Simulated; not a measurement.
# Mg (P6_3/mmc, 2 atoms in the cell) under uniaxial strain along c

Wanted: the shifts of the zone-centre modes of Mg (P6_3/mmc, 2 atoms in the cell) with strain.

Main program and level: unnamed code; DFT LDA, scalar-relativistic, plane waves, PAW; PAW set soft_1.

### 1. The structure

Symmetry: P6_3/mmc, No. 194, hexagonal system. The conventional cell has a = 3.209 Å, b = 3.209 Å, c = 5.210 Å, α = 90.00°, β = 90.00°, γ = 120.00°. Nearest to Mg lie 12 Mg at 3.20 to 3.21 Å.

### 2. Bringing the structure to rest

Harmonic phonons are second derivatives at a point where the forces vanish, and they are wanted at zero stress, so atoms and cell are relaxed first.

Contents of input.yaml:

```yaml
crystal:
  lattice:
    - [3.2093, 0.0, 0.0]
    - [-1.60465, 2.7793353284, 0.0]
    - [0.0, 0.0, 5.2103]
  atoms:
    - { symbol: Mg, position: [0.33333333, 0.66666667, 0.25] }
    - { symbol: Mg, position: [0.66666667, 0.33333333, 0.75] }
kpoints:
  mp_grid: { grid: [15, 15, 8] }
hamiltonian:
  xc: lda
  pseudopotentials: { kind: paw, paw: { folder: soft_1 }, xc_functional: pbe }
scf:
  occupations: { method: gaussian, width: 0.1 }
output:
  forces: true
  stress: true
  eigenvalues: true
relax:
  adjacent_minimum: "off"
  f_tol: 0.005
  max_steps: 80
  cell: { stress_tol: 0.05 }
```

Run with:

```
$ dft run input.yaml --threads 4 --pin off --max-ram 10240MiB --backend cpu --events-out ev --progress --plain --runs-dir out
```

Numbers of over 12 decimals in the logs are rounded to 6 here.

What it wrote:

```text
Engine: dft, x86_64-unknown-linux-gnu
Pseudopotentials: kind: paw
Pseudopotential: Mg, paw, valence charge 10, recommended cutoff 420 eV (normal), soft_1/Mg.paw
Functional definition: SPW92
  exchange = slater_x
  correlation = pw_c
Crystal: 2 atoms, lattice volume = 46.474 Å³
Basis set: ecut = 420 eV, 941 PW (Γ)
Bands: 14, of which v1, the nominal top of the filled ones, is band 10 counted from 1 (9 counted from 0)
Symmetry: 24 space group operations
Space group: P63/mmc (ITA 194), of the structure as read, at distance tolerance 3.6e-5 Å
k-points: 135 of 1800
Non-local potential: Mg, projectors of the file, l = 0: 3, l = 1: 2, l = 2: 1
PAW form: soft (Blöchl's): semilocal exchange-correlation on the pseudo side does not see the compensation charge
PAW frozen core: Mg, regenerated for the run's functional, and the local potential with it (the file was generated under x = pbe(κ = 0.804, μ = 0.219515), c = pbe(β = 0.066725))
PAW one-centre angular grid: Mg, 110 points (default); XC on 64 Gauss nodes
Initial density: superposition of atomic densities (chi_scale 0.1, normalization cell)
Initial wavefunctions: pseudopotential atomic-orbital guess
Functional: x = slater, c = lda
SCF iter   1: F=—  HF=-3803.228598 eV  |F-HF|=—  |Δ(HF+E_count)|=         —  Δρ=1.42e-2  dr2=1.10e-1  ethr=3.10e-3  ⟨swp⟩=5.2  Hψ=9884  notcnv=0
preconditioner: auto → none  [metal: Δε(μ)=0.056 eV  Ē_g=6.839 eV  σ=0.100 eV  W_gap=0.30  n_scr=8 (ndim 8)  ℏωp=10.9 eV  f_vac=0.000  D(μ)=1.04/eV (n_scr^D=2)  sad-step TF]
SCF iter   2: F=—  HF=-3803.201224 eV  |F-HF|=—  |Δ(HF+E_count)|=   2.74e-2  Δρ=9.04e-3  dr2=5.13e-2  ethr=5.48e-4  ⟨swp⟩=2.0  Hψ=3414  notcnv=0  defer=1
SCF iter   3: F=—  HF=-3803.182050 eV  |F-HF|=—  |Δ(HF+E_count)|=   1.92e-2  Δρ=9.01e-4  dr2=5.12e-4  ethr=2.56e-4  ⟨swp⟩=3.0  Hψ=3335  notcnv=0  defer=1
SCF iter   4: F=—  HF=-3803.182024 eV  |F-HF|=—  |Δ(HF+E_count)|=   2.61e-5  Δρ=1.20e-4  dr2=1.71e-6  ethr=2.56e-6  ⟨swp⟩=3.0  Hψ=3276  notcnv=0  defer=1
SCF iter   5: F=—  HF=-3803.182032 eV  |F-HF|=—  |Δ(HF+E_count)|=   7.50e-6  Δρ=3.10e-6  dr2=2.70e-9  ethr=5.00e-10  ⟨swp⟩=7.0  Hψ=9491  notcnv=0
SCF iter   6: F=-3803.182032 eV  HF=-3803.182032 eV  |F-HF|=3.18e-12  |Δ(HF+E_count)|=   6.34e-9  Δρ=1.06e-7  dr2=2.68e-12  ethr=1.35e-11  ⟨swp⟩=1.2  Hψ=5713  notcnv=0
SCF 1 converged in 6 iterations: F = -3803.182032 eV  dr2 = 2.68e-12
  greatest PAW one-centre occupation: 1.000 electrons in one spin orbital (limit 2), on the Mg atom at site 1 (counted from 0), in its partial waves of l = 0
relax step   1: F+E_penalty+E_count = -3803.18203174 eV  Δ(F+E_penalty+E_count) = +0.000e0 eV  max|allowed force component| = 3.701e-17 eV/Å  Δτ_max = 0.0000 Å  P = -2.496 GPa  Ω = 46.474 Å³  (6 SCF iters, dr2 threshold 1.00e-7 eV, accepted)
Crystal: 2 atoms, lattice volume = 43.893 Å³
Basis set: ecut = 420 eV, 845 PW (Γ)
Initial density: handed on by an earlier stage of this run
Initial wavefunctions: those handed on with the density
iter 1 solved again at ethr=1.13e-6 eV; its pass at ethr=3.10e-3 eV (dr2=2.26e-4 eV) is discarded
SCF iter   1: F=—  HF=-3803.209061 eV  |F-HF|=—  |Δ(HF+E_count)|=         —  Δρ=7.67e-4  dr2=2.28e-4  ethr=1.13e-6  ⟨swp⟩=2.6  Hψ=15007  notcnv=0
preconditioner: auto → none  [metal: Δε(μ)=0.018 eV  Ē_g=7.069 eV  σ=0.100 eV  W_gap=0.10  n_scr=8 (ndim 8)  ℏωp=11.2 eV  f_vac=0.000  D(μ)=0.94/eV (n_scr^D=2)]
SCF iter   2: F=—  HF=-3803.208847 eV  |F-HF|=—  |Δ(HF+E_count)|=   2.14e-4  Δρ=3.43e-4  dr2=4.57e-5  ethr=1.13e-6  ⟨swp⟩=1.0  Hψ=1890  notcnv=0
SCF iter   3: F=—  HF=-3803.208782 eV  |F-HF|=—  |Δ(HF+E_count)|=   6.49e-5  Δρ=2.09e-5  dr2=9.10e-8  ethr=1.00e-9  ⟨swp⟩=5.3  Hψ=10329  notcnv=0
SCF iter   4: F=-3803.208782 eV  HF=-3803.208782 eV  |F-HF|=8.29e-10  |Δ(HF+E_count)|=   8.76e-8  Δρ=1.58e-6  dr2=6.05e-10  ethr=4.55e-10  ⟨swp⟩=2.1  Hψ=6757  notcnv=0
SCF 2 converged in 4 iterations: F = -3803.208782 eV  dr2 = 6.05e-10
  greatest PAW one-centre occupation: 1.000 electrons in one spin orbital (limit 2), on the Mg atom at site 1 (counted from 0), in its partial waves of l = 1
relax step   2: F+E_penalty+E_count = -3803.20878196 eV  Δ(F+E_penalty+E_count) = -2.675e-2 eV  max|allowed force component| = 4.626e-18 eV/Å  Δτ_max = 0.0000 Å  P = -0.610 GPa  Ω = 43.893 Å³  energy of the carried Pulay correction = +1.008e-4 eV  (4 SCF iters, dr2 threshold 2.00e-7 eV, accepted)
Crystal: 2 atoms, lattice volume = 43.104 Å³
iter 1 solved again at ethr=1.83e-7 eV; its pass at ethr=3.10e-3 eV (dr2=3.65e-5 eV) is discarded
SCF iter   1: F=—  HF=-3803.210358 eV  |F-HF|=—  |Δ(HF+E_count)|=         —  Δρ=2.87e-4  dr2=3.35e-5  ethr=1.83e-7  ⟨swp⟩=2.9  Hψ=14532  notcnv=0
preconditioner: auto → none  [metal: Δε(μ)=0.034 eV  Ē_g=7.143 eV  σ=0.100 eV  W_gap=0.19  n_scr=8 (ndim 8)  ℏωp=11.3 eV  f_vac=0.000  D(μ)=0.94/eV (n_scr^D=2)]
SCF iter   2: F=—  HF=-3803.210331 eV  |F-HF|=—  |Δ(HF+E_count)|=   2.66e-5  Δρ=1.28e-4  dr2=6.59e-6  ethr=1.67e-7  ⟨swp⟩=1.0  Hψ=1890  notcnv=0
SCF iter   3: F=-3803.210323 eV  HF=-3803.210323 eV  |F-HF|=1.03e-8  |Δ(HF+E_count)|=   7.87e-6  Δρ=6.50e-6  dr2=8.63e-9  ethr=1.00e-9  ⟨swp⟩=4.5  Hψ=9552  notcnv=0
SCF 3 converged in 3 iterations: F = -3803.210323 eV  dr2 = 8.63e-9
relax step   3: F+E_penalty+E_count = -3803.21032311 eV  Δ(F+E_penalty+E_count) = -1.541e-3 eV  max|allowed force component| = 8.095e-17 eV/Å  Δτ_max = 0.0000 Å  P = +0.093 GPa  Ω = 43.104 Å³  energy of the carried Pulay correction = +1.332e-4 eV  (3 SCF iters, dr2 threshold 2.00e-7 eV, accepted)
[...]
relax step   4: F+E_penalty+E_count = -3803.21034811 eV  Δ(F+E_penalty+E_count) = -2.501e-5 eV  max|allowed force component| = 3.932e-17 eV/Å  Δτ_max = 0.0000 Å  P = +0.000 GPa  Ω = 43.204 Å³  energy of the carried Pulay correction = +1.291e-4 eV  (3 SCF iters, dr2 threshold 2.21e-8 eV, accepted)
Initial wavefunctions: pseudopotential atomic-orbital guess (no wavefunctions were taken with the density)
iter 1 solved again at ethr=1.76e-8 eV; its pass at ethr=3.10e-3 eV (dr2=3.51e-6 eV) is discarded
SCF iter   1: F=—  HF=-3803.210232 eV  |F-HF|=—  |Δ(HF+E_count)|=         —  Δρ=2.15e-5  dr2=3.28e-8  ethr=1.76e-8  ⟨swp⟩=3.5  Hψ=15915  notcnv=0
SCF iter   2: F=—  HF=-3803.210230 eV  |F-HF|=—  |Δ(HF+E_count)|=   1.29e-6  Δρ=8.65e-6  dr2=4.52e-9  ethr=1.64e-10  ⟨swp⟩=2.0  Hψ=3073  notcnv=0
SCF iter   3: F=—  HF=-3803.210230 eV  |F-HF|=—  |Δ(HF+E_count)|=   7.14e-9  Δρ=1.96e-6  dr2=2.25e-10  ethr=2.26e-11  ⟨swp⟩=2.8  Hψ=3437  notcnv=0
SCF iter   4: F=-3803.210230 eV  HF=-3803.210230 eV  |F-HF|=4.55e-13  |Δ(HF+E_count)|=  6.12e-10  Δρ=5.74e-8  dr2=5.63e-13  ethr=1.00e-12  ⟨swp⟩=6.4  Hψ=7873  notcnv=0
SCF 5 converged in 4 iterations: F = -3803.210230 eV  dr2 = 5.63e-13
relax step   5: F+E_penalty+E_count = -3803.21023036 eV  Δ(F+E_penalty+E_count) = +1.178e-4 eV  max|allowed force component| = 3.701e-17 eV/Å  Δτ_max = 0.0000 Å  P = +0.000 GPa  Ω = 43.204 Å³  stress off target by 8.09e-3 GPa  SCF on the basis re-selected at this cell (its energy is not comparable with the rows above)  (4 SCF iters)
basis re-selected at this cell: Δ(F+E_penalty+E_count) = +1.178e-4 eV, ΔP = -0.000 GPa vs the last step (what re-selecting the basis moved, of the pressure what is left beyond the Pulay correction that the steps carried, after the strain that the cell walked since its last selection, with what the two solves' SCF thresholds leave and, on support functions, any second-order correction that the steps lacked; it is no m [...]
SCF converged after 4 iterations
Free energy (F): -3803.210230 eV
Harris-Foulkes:  -3803.210230 eV  (|F-HF|=4.55e-13)
Internal energy: -3803.205522 eV  (E = F + TS)
E sigma→0 (E₀):  -3803.207876 eV
Entropy (-TS):   -0.004708 eV (-2.354 meV/atom)
Fermi energy:    5.919534 eV
--- Per-component energies (eV) ---
  E_band       = -706.072037
  E_kinetic    = 139.861652
  E_local      = -3378.981455  (includes V_loc(G=0)·N_el)
  E_nonlocal   = 392.052041
  E_hartree    = 1148.736585
  E_xc         = -52.022775
  E_vxc        = -67.581549  (∫ρ·V_xc dr)
  E_paw        = -559.958242  (= ΣΔE_a)
  E_vpaw       = -88.895641  (= ΣTr[D̂ρ^β])
  E_aug_tail   = -0.000266  (compensation charges beyond the density's cutoff)
  E_ewald      = -1493.194021
  E_core_change = 0.300959  (= ΣΔE_core)
  E_smearing   = -0.004708  (= −TS)
  E_closure    = -0.000000  (closes the sum)
  Σ components = -3803.210230   (vs F -3803.210230, Δ=0.00e0)
--- Forces (eV/Å), atoms counted from 1 ---
  atom   1  Mg     0.00000000    -0.00000000     0.00000000
  atom   2  Mg    -0.00000000     0.00000000    -0.00000000
  max |Σ_I F_I| component: 0.00e0 eV/Å
--- Stress (GPa, compression-positive) ---
        0.004409       0.000000       0.000000
        0.000000       0.004409       0.000000
        0.000000       0.000000      -0.008087
  P = ⅓ Tr σ = 0.0002 GPa (0.002 kbar)
--- Band table (eV; the first three rows and the last of 135) ---
  k-point 0: bands = [... 6 lower, -36.7405, -36.7405, -1.2589, 4.2543, 4.7808, 17.0092, 17.0092, 17.1428]
  k-point 1: bands = [... 6 lower, -36.7408, -36.7408, -1.1658, 3.1711, 6.0215, 17.0808, 17.0808, 17.2027]
  k-point 2: bands = [... 6 lower, -36.7415, -36.7415, -0.8871, 2.0237, 7.6413, 15.4580, 17.2868, 17.2868]
  k-point 134: bands = [... 6 lower, -36.7486, -36.7486, 6.0894, 6.0894, 6.5852, 6.5852, 7.5060, 7.5060]
--- Relaxed structure (4 steps of the walk, 4 accepted, 1 SCFs on fresh bases) ---
  F+E_penalty+E_count = -3803.21023036 eV   max|allowed force component| = 3.701e-17 eV/Å   (the final SCF, on the basis selected at the relaxed cell)
  cell:  # Å, volume = 43.2040 Å³
    - [3.146573, 0.0, 0.0]
    - [-1.573286, 2.725012, 0.0]
    - [0.0, 0.0, 5.038689]
  atoms:
    - { symbol: Mg, position: [0.333333, 0.666667, 0.25] }
    - { symbol: Mg, position: [0.666667, 0.333333, 0.75] }
```

Wall time 11 s (4 threads of Intel Xeon at 2.50GHz (Skylake/Cascade Lake), shared host); peak memory 0.4 GiB.

Step by step:

| step | energy less that of the first step (eV) | largest force component (eV/Å) | pressure (GPa) | volume (Å³) |
| --- | --- | --- | --- | --- |
| 1 | 0.0000 | 0.0000 | -2.50 | 46.47 |
| 2 | -0.0267 | 0.0000 | -0.61 | 43.89 |
| 3 | -0.0283 | 0.0000 | 0.09 | 43.10 |
| 4 | -0.0283 | 0.0000 | 0.00 | 43.20 |
| 5* | -0.0282 | 0.0000 | 0.00 | 43.20 |

Relaxation steps marked * repeat the geometry before them on a plane-wave basis chosen anew for their cell, so energy and pressure can jump there.

The run keeps the 24 symmetry operations that it works with, so distortions that break them were not tested.

| conventional cell, symmetrised | before | after | change |
| --- | --- | --- | --- |
| a (Å) | 3.209 | 3.147 | -2.0 % |
| b (Å) | 3.209 | 3.147 | -2.0 % |
| c (Å) | 5.210 | 5.039 | -3.3 % |
| volume (Å³/atom) | 23.24 | 21.60 | -7.0 % |

The relaxed structure:

```xyz
2
Lattice="3.1466 0.0000 0.0000 -1.5733 2.7250 0.0000 0.0000 0.0000 5.0387" Properties=species:S:1:pos:R:3 pbc="T T T"
Mg    0.0000    1.8167    1.2597
Mg    1.5733    0.9083    3.7790
```

This step gave:

```yaml
pressure: 2.44e-4 GPa
volume_per_atom: 21.60 Å³
gap_on_the_k_mesh: 0 eV
```

In this step the volume went from 23.24 to 21.60 Å³/atom.

### 3. Tight relaxation

Phonons need small forces and stress, so the relaxation is finished with tight tolerances on 15×15×8 k points.

input.yaml, the sections that differ from step 2:

```yaml
crystal:
  lattice:
    - [3.1465729442, 0.0, 0.0]
    - [-1.5732864721, 2.7250121045, 0.0]
    - [0.0, 0.0, 5.0386890197]
  atoms:
    - { symbol: Mg, position: [0.3333333333, 0.6666666667, 0.25] }
    - { symbol: Mg, position: [0.6666666667, 0.3333333333, 0.75] }
scf:
  occupations: { method: methfessel_paxton, width: 0.2 }
output:
  forces: true
  stress: true
  eigenvalues: true
  write_density: true
  write_potential: true
  elf: true
  volumetric_format: npy
relax:
  adjacent_minimum: "off"
  f_tol: 0.001
  max_steps: 60
  cell: { stress_tol: 0.01 }
# kpoints, hamiltonian: as in step 2
```

What it wrote:

```text
[...]
Crystal: 2 atoms, lattice volume = 43.204 Å³
Basis set: ecut = 420 eV, 845 PW (Γ)
Bands: 14, of which v1, the nominal top of the filled ones, is band 10 counted from 1 (9 counted from 0)
Symmetry: 24 space group operations
[...]
k-points: 135 of 1800
[...]
k-point 134: bands = [... 6 lower, -36.7480, -36.7480, 6.0847, 6.0847, 6.5835, 6.5835, 7.4992, 7.4992]
--- Relaxed structure (3 steps of the walk, 3 accepted, 1 SCFs on fresh bases) ---
[...]
cell:  # Å, volume = 43.2010 Å³
    - [3.148685, 0.0, 0.0]
    - [-1.574342, 2.726841, 0.0]
    - [0.0, 0.0, 5.031584]
  atoms:
    - { symbol: Mg, position: [0.333333, 0.666667, 0.250000] }
    - { symbol: Mg, position: [0.666667, 0.333333, 0.750000] }
[key lines of the parts left out:]
SCF converged after 4 iterations
Free energy (F): -3803.208489 eV
Fermi energy:    5.916512 eV
P = ⅓ Tr σ = -0.0013 GPa (-0.013 kbar)
```

Run time: 8.4 s. Hardware: 4 threads; peak memory 0.4 GiB.

Step by step:

| step | energy less that of the first step (eV) | largest force component (eV/Å) | pressure (GPa) | volume (Å³) |
| --- | --- | --- | --- | --- |
| 1 | 0.0000 | 0.0000 | -0.01 | 43.20 |
| 2 | 0.0000 | 0.0000 | 0.00 | 43.20 |
| 3 | 0.0000 | 0.0000 | 0.00 | 43.20 |
| 4* | 0.0000 | 0.0000 | 0.00 | 43.20 |

Relaxation steps marked * repeat the geometry before them on a plane-wave basis chosen anew for their cell, so energy and pressure can jump there.

The run keeps the 24 symmetry operations that it works with, so distortions that break them were not tested.

| conventional cell, symmetrised | before | after | change |
| --- | --- | --- | --- |
| a (Å) | 3.147 | 3.149 | +0.1 % |
| b (Å) | 3.147 | 3.149 | +0.1 % |
| c (Å) | 5.039 | 5.032 | -0.1 % |
| volume (Å³/atom) | 21.60 | 21.60 | -0.0 % |

The relaxed structure:

```
Mg
1.0
     3.14868    0.00000    0.00000
    -1.57434    2.72684    0.00000
     0.00000    0.00000    5.03158
Mg
2
Direct
  0.33333 0.66667 0.25000
  0.66667 0.33333 0.75000
```

Numbers from this step:

* pressure: -0.001299 GPa

Electrostatic potential energy in the ac plane at fractional y = 0.333, with atoms of Mg within 0.2 Å of it. With pseudopotentials it is smooth inside the atoms' cores, unlike the true potential.

Ten even steps from '0' (-70 eV) to '9' (8 eV):
```
9999999999999999
9999999998888999
9999999987666789
9999999864223579
9999998740000368
9999998620000158
9999998620000158
9999998740000368
9999999864223579
9999999987666789
9999999998888999
9999999999999999
9999999999999999
9999999999999999
9999999999999999
9999999999999999
9999999999999999
9988899999999999
9888899999999999
9888899999999999
9988899999999999
9999999999999999
9999999999999999
9999999999999999
9999999999999999
9999999999999999
```
Columns run along a (3.1 Å; values clipped at the 3rd and 97th percentile), rows up along c (5.0 Å). Atoms in or near the plane, at fractional coordinates: Mg at (0.67, 0.75).

ELF in the ac plane at fractional y = 0.333, with atoms of Mg within 0.2 Å of it. It is the smooth field of the valence electrons, not physical close to the nuclei.

Ten even steps from '0' (0.05) to '9' (0.68):
```
7777776532111346
6777765200000014
4777752001221001
2677740024554200
1577620144334410
1477620143102420
1477620143102420
1577620144334410
2677740024554200
4777752001221001
6777765200000014
7777776532111346
7777777776556677
7666677888888887
6544457889999887
4222245789999986
2100124689999975
1000013589999874
0000002589999863
0000002589999863
1000013589999874
2100124689999975
4222245789999986
6544457889999887
7666677888888887
7777777776556677
```
Columns run along a (3.1 Å), rows up along c (5.0 Å). Atoms in or near the plane, at fractional coordinates: Mg at (0.67, 0.75).

Valence density in the ac plane at fractional y = 0.333, with atoms of Mg within 0.2 Å of it. It is the smooth field of the valence electrons, not physical close to the nuclei.

Values in e/Å³, 22 rows by 16 columns, each cell a mean:
```
 0  0  0  0  0  0  0  0  0  0  0  0  0  0  0  0
 0  0  0  0  0  0  0  0  0  0  0  0  0  0  0  0
 0  0  0  0  0  0  0  0  0  1  2  2  1  0  0  0
 0  0  0  0  0  0  0  0  1  5 10 11  7  2  0  0
 0  0  0  0  0  0  0  0  3 12 22 24 15  5  1  0
 0  0  0  0  0  0  0  0  3 13 23 25 16  5  1  0
 0  0  0  0  0  0  0  0  1  6 12 13  8  2  0  0
 0  0  0  0  0  0  0  0  0  1  3  3  2  1  0  0
 0  0  0  0  0  0  0  0  0  0  0  0  0  0  0  0
 0  0  0  0  0  0  0  0  0  0  0  0  0  0  0  0
 0  0  0  0  0  0  0  0  0  0  0  0  0  0  0  0
 0  0  0  0  0  0  0  0  0  0  0  0  0  0  0  0
 0  0  0  0  0  0  0  0  0  0  0  0  0  0  0  0
 0  0  0  0  0  0  0  0  0  0  0  0  0  0  0  0
 0  0  0  0  0  0  0  0  0  0  0  0  0  0  0  0
 0  0  0  0  0  0  0  0  0  0  0  0  0  0  0  0
 0  0  0  0  0  0  0  0  0  0  0  0  0  0  0  0
 0  0  0  0  0  0  0  0  0  0  0  0  0  0  0  0
 0  0  0  0  0  0  0  0  0  0  0  0  0  0  0  0
 0  0  0  0  0  0  0  0  0  0  0  0  0  0  0  0
 0  0  0  0  0  0  0  0  0  0  0  0  0  0  0  0
 0  0  0  0  0  0  0  0  0  0  0  0  0  0  0  0
```
Columns run along a (3.1 Å), rows up along c (5.0 Å). Atoms in or near the plane, at fractional coordinates: Mg at (0.67, 0.75).

The forces vanish by symmetry and the pressure is -0.001 GPa, within the tolerances set. The cell now holds 21.60 Å³/atom.

(Part 1 of 2 ends here.)

[Logs are printed without paths, hosts, clocks, repeated set-up lines and the standing remarks that a program may print on its own settings, such as how far it seeks lower states.]

[Hosts, paths, dates, database ids (printed as entryN), source tags and the programs' standing remarks are cut or masked in the printed files.]
